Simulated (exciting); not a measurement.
# ZnSnO3: the Sn L₃ edge from the Bethe–Salpeter equation, part 3 of 3

Aim: the Sn L₃ absorption edge of ZnSnO3 with the electron–hole interaction treated explicitly, and what each term of the kernel does.

exciting sodium; X-ray absorption, core-level Bethe-Salpeter equation, exchange and statically screened direct term, Tamm-Dancoff, all-electron LAPW+lo LDA.

So far. Step 6 (Exchange alone): Maxima (height): 4.0 eV (0.26) and 13.9 eV (0.85); the curve is highest at the end of the window. The spectrum is that of the independent-particle run within 1 %. Step 7 (Direct term alone): Maxima (height): 0.4 eV (0.25), 11.8 eV (1.00) and 17.8 eV (0.94). The spectrum is that of the singlet run within 1 %.

## (9) Coarser mesh

Changed against the first singlet run: k mesh from 3×3×3 to 2×2×2.

input.xml reads:

```
<input>
  <title>ZnSnO3</title>
  <structure speciespath="." autormt="false" epslat="1.0e-5">
    <crystal>
      <basevect>5.0558583826 2.9190011981 8.9601025805</basevect>
      <basevect>-5.0558583826 2.9190011981 8.9601025805</basevect>
      <basevect>0.0000000000 -5.8380023963 8.9601025805</basevect>
    </crystal>
    <species speciesfile="Sn.xml" rmt="2.241">
      <atom coord="0.5018440000 0.5018440000 0.5018440000"/>
      <atom coord="0.0018440000 0.0018440000 0.0018440000"/>
    </species>
    <species speciesfile="Zn.xml" rmt="2.153">
      <atom coord="0.7840720000 0.7840720000 0.7840720000"/>
      <atom coord="0.2840720000 0.2840720000 0.2840720000"/>
    </species>
    <species speciesfile="O.xml" rmt="1.561">
      <atom coord="0.3927690000 0.1071060000 0.7128080000"/>
      <atom coord="0.7128080000 0.3927690000 0.1071060000"/>
      <atom coord="0.1071060000 0.7128080000 0.3927690000"/>
      <atom coord="0.2128080000 0.6071060000 0.8927690000"/>
      <atom coord="0.6071060000 0.8927690000 0.2128080000"/>
      <atom coord="0.8927690000 0.2128080000 0.6071060000"/>
    </species>
  </structure>
  <groundstate do="skip" xctype="LDA_PW" ngridk="3 3 3" rgkmax="6.5" gmaxvr="14" nempty="8" swidth="0.001" maxscl="100" epsengy="1e-5"/>
  <xs xstype="BSE" ngridk="2 2 2" ngridq="2 2 2" vkloff="0.097 0.273 0.493" rgkmax="6.5" nempty="44" gqmax="3" lmaxapwwf="5" lmaxemat="3" broad="0.05071" tevout="true">
    <energywindow intv="141.060 142.677" points="439"/>
    <screening screentype="full" nempty="72"/>
    <BSE xas="true" xasspecies="1" xasatom="1" xasedge="L3" bsetype="singlet" nstlxas="1 40"/>
    <qpointset>
      <qpoint>0 0 0</qpoint>
    </qpointset>
    <plan>
      <doonly task="xsgeneigvec"/>
      <doonly task="writepmatxs"/>
      <doonly task="scrgeneigvec"/>
      <doonly task="scrwritepmat"/>
      <doonly task="screen"/>
      <doonly task="scrcoulint"/>
    </plan>
  </xs>
</input>
```

input.xml for the exchange start (cutoff and plan only) reads:

```
  gqmax="2"
  <plan>
    <doonly task="exccoulint"/>
  </plan>
```

Started as:

```sh
$ OMP_NUM_THREADS=1 mpirun -n 2 exciting
$ OMP_NUM_THREADS=1 mpirun -n 2 exciting
```

Numbers of over 12 decimals in the logs are rounded to 6 here.

The log of the run:

```text
| EXCITING SODIUM started for task xsgeneigvec ( 301)                          =
One-shot GS runs for BSE calculations
One-shot GS runs for k+qmt/2 grids
Info(xsgeneigvec): Generating eigenvectors for Q-point      1
Info(xsgeneigvec): Generation of eigenvectors finished
| EXCITING SODIUM started for task writepmatxs ( 320)                          =
Info(writepmatxs): Momentum matrix elements finished
| EXCITING SODIUM started for task scrgeneigvec ( 401)                         =
One-shot GS runs for BSE calculations
One-shot GS runs for k+qmt/2 grids
Info(xsgeneigvec): Generating eigenvectors for Q-point      1
Using screening GS parameters.
Info(xsgeneigvec): Generation of eigenvectors finished
| EXCITING SODIUM started for task scrwritepmat ( 420)                         =
Info(writepmatxs): Momentum matrix elements finished
Info(scrwritepmat): Momentum matrix elements for screening finished
| EXCITING SODIUM started for task screen ( 430)                               =
Info(screenlauncher): Calculating screening for unshifted q-grid.
Info(screenlauncher): Number of q points:       4
Info(screenlauncher): lowest (partially)  unoccupied state:     57
Info(screenlauncher): highest (partially) occupied state  :     56
Info(screenlauncher): number of occupied states considered:   56
Info(screenlauncher): number of unoccupied states considered:   73
Info(screenlauncher): Starting loop over q-points
Info(screenlauncher): Screening for unshifted q-grid finished
Info(screenlauncher): Screening finished
| EXCITING SODIUM started for task scrcoulint ( 440)                           =
Info(scrcoulintlauncher): Setting up screened Coulomb interaction matrix W.
Info(scrcoulintlauncher): Using momentum transfer vectors from list :   1 to  1
Info(scrcoulintlauncher): Calculating screened Coulomb interaction matrix W
Info(scrcoulintlauncher): Momentum transfer list index: iqmt=  1
Info(scrcoulintlauncher): Momentum transfer: vqmtl=   0.000   0.000   0.000
Info(scrcoulintlauncher): Calculating RR block of W
Info(scrcoulint): Inspecting occupations...
Info(setranges_modxs): Number of non-reduced k-points:        8
Info(setranges_modxs): Number of states considered:      101
Info(setranges_modxs): Number of (partially) occupied states:       30
Info(setranges_modxs): Highest (partially) occupied states:       56
Info(setranges_modxs): Number of (partially) unoccupied states:       45
Info(setranges_modxs): Lowest (partially) unoccupied states:       57
Info(scrcoulint): Selecting transitions...
Info(select_transitions): Inspecting transitions in the  band interval:
  lowest occupied state:   7
  highest occupied state:  10
  lowest unoccupied state:  57
  highest unoccupied state:  96
  Opening gap with a scissor of:      0.000/H      0.000/eV
Info(select_transitions): Number of participating transitions:    1280
Info(scrcoulint): Size of file SCCLI will be about     0.013733 GB
Info(scrcoulint): Using q-grid
Info(scrcoulint): Number of reduced q-points:      4
Info(scrcoulint): Number of non-reduced q-points:      8
Info(scrcoulint): Calculating W(G1,G2,qr) fourier coefficients
Info(scrcoulint): Calculating W matrix elements
Info(scrcoulintlauncher): Screened coulomb interaction finished for iqmt=   1
| EXCITING SODIUM started for task exccoulint ( 441)                           =
Info(exccoulintlauncher): Setting up exchange interaction matrix V.
Info(exccoulintlauncher): Using momentum transfer vectors from list :   1 to  1
Info(exccoulintlauncher):Calculating exchange interaction matrix V
Info(exccoulintlauncher): Momentum transfer list index: iqmt=  1
Info(exccoulintlauncher): Momentum transfer: vqmtl=   0.000   0.000   0.000
Info(exccoulintlauncher): Calculating RR block of V
Info(exccoulint): Inspecting occupations...
Info(setranges_modxs): Number of non-reduced k-points:        8
Info(setranges_modxs): Number of states considered:      101
Info(setranges_modxs): Number of (partially) occupied states:       30
Info(setranges_modxs): Highest (partially) occupied states:       56
Info(setranges_modxs): Number of (partially) unoccupied states:       45
Info(setranges_modxs): Lowest (partially) unoccupied states:       57
Info(exccoulint): Selecting transitions...
Info(select_transitions): Inspecting transitions in the  band interval:
  lowest occupied state:   7
  highest occupied state:  10
  lowest unoccupied state:  57
  highest unoccupied state:  96
  Opening gap with a scissor of:      0.000/H      0.000/eV
Info(select_transitions): Number of participating transitions:    1280
Info(exccoulint): Size of file EXCLI will be about     0.013733 GB
Abort is in progress...hit ctrl-c again to forcibly terminate
```

Elapsed: 7.7 min, on 2 MPI ranks of Intel Xeon at 2.70GHz, shared host.

The run was cut off at its time limit.

## (10) The levels of theory side by side

```csv
level,curve passes 0.15 (eV),highest maximum (eV),its height
IP,1.9,13.9,0.85
RPA,1.9,13.9,0.85
direct only,-1.1,11.8,1.00
singlet,-1.1,11.8,1.00
```

| E (eV) | IP | RPA | direct only | singlet |
| --- | --- | --- | --- | --- |
| -7.0 | 0.02 | 0.02 | 0.03 | 0.03 |
| -6.0 | 0.02 | 0.02 | 0.03 | 0.03 |
| -5.0 | 0.02 | 0.02 | 0.04 | 0.04 |
| -4.0 | 0.03 | 0.03 | 0.05 | 0.05 |
| -3.0 | 0.03 | 0.03 | 0.07 | 0.07 |
| -2.0 | 0.04 | 0.04 | 0.10 | 0.10 |
| -1.0 | 0.05 | 0.05 | 0.16 | 0.16 |
| 0.0 | 0.07 | 0.07 | 0.24 | 0.24 |
| 1.0 | 0.10 | 0.10 | 0.24 | 0.24 |
| 2.0 | 0.16 | 0.16 | 0.22 | 0.22 |
| 3.0 | 0.23 | 0.23 | 0.22 | 0.22 |
| 4.0 | 0.26 | 0.26 | 0.25 | 0.25 |
| 5.0 | 0.25 | 0.25 | 0.29 | 0.29 |
| 6.0 | 0.25 | 0.25 | 0.36 | 0.36 |
| 7.0 | 0.27 | 0.27 | 0.45 | 0.45 |
| 8.0 | 0.33 | 0.33 | 0.61 | 0.61 |
| 9.0 | 0.42 | 0.42 | 0.78 | 0.78 |
| 10.0 | 0.51 | 0.51 | 0.87 | 0.87 |
| 11.0 | 0.59 | 0.59 | 0.96 | 0.96 |
| 12.0 | 0.69 | 0.69 | 1.00 | 1.00 |
| 13.0 | 0.81 | 0.81 | 0.92 | 0.92 |
| 14.0 | 0.85 | 0.85 | 0.82 | 0.82 |
| 15.0 | 0.81 | 0.81 | 0.78 | 0.78 |
| 16.0 | 0.79 | 0.79 | 0.82 | 0.82 |
| 17.0 | 0.84 | 0.84 | 0.91 | 0.91 |
| 18.0 | 0.96 | 0.96 | 0.94 | 0.94 |
| 19.0 | 1.05 | 1.05 | 0.93 | 0.93 |
| 20.0 | 1.12 | 1.12 | 0.91 | 0.91 |
| 21.0 | 1.17 | 1.17 | 0.86 | 0.86 |

## (11) Summary of results

| Property | Result |
| --- | --- |
| absorber and edge | Sn L₃, atom 1 |
| surroundings | 3 O at 2.07 Å and 3 O at 2.13 Å (distorted octahedral, site symmetry 3) |
| first bright state | -0.10 eV from the Kohn–Sham onset, on this mesh |
| highest maximum | 11.8 eV |
| cost of the BSE run | 59 min on 2 MPI ranks of Intel Xeon at 2.70GHz, shared host; the last task ran on as many threads |

In words: Is a core exciton bound? Undecided on this mesh: the first bright state (over 5 % of the brightest) lies at -0.10 eV from the Kohn–Sham onset and at -0.76 eV from the lowest bare transition of its own mesh. Exchange alone changes the independent-particle spectrum by 0.0 % r.m.s. Leaving exchange out of the full kernel changes the spectrum by 0.0 % r.m.s. With 27 k points the binding energies are rough, and fine structure above the first lines is partly noise of the mesh. The kernel cutoff is low for a compact core orbital, so the effect of exchange is a lower bound. The zero comes from the unshifted 3×3×3 ground-state mesh; it is exact only where the band minimum lies on that mesh. The conduction states carry no spin here, so the exchange coupling to the spinor core hole is only partly held. This core level is treated alone, with no coupling to its spin–orbit partner. The Kohn–Sham onset, 3850 eV, is no photon energy (tabulated edge of the element: 3929 eV): the scale needs a rigid shift. No quasiparticle correction widens the gap or stretches the bands. Vibrations and energy-dependent lifetimes are left out. The structure is a Materials Project entry, computed there, and may be a hypothetical form.

[Banner, clock and machine lines of the logs are left out without a mark of their own.]

[Logs are printed without paths, hosts, clocks, repeated set-up lines and the standing remarks that a program may print on its own settings, such as how far it seeks lower states.]

[Hosts, paths, dates, database ids (printed as entryN), source tags and the programs' standing remarks are cut or masked in the printed files.]
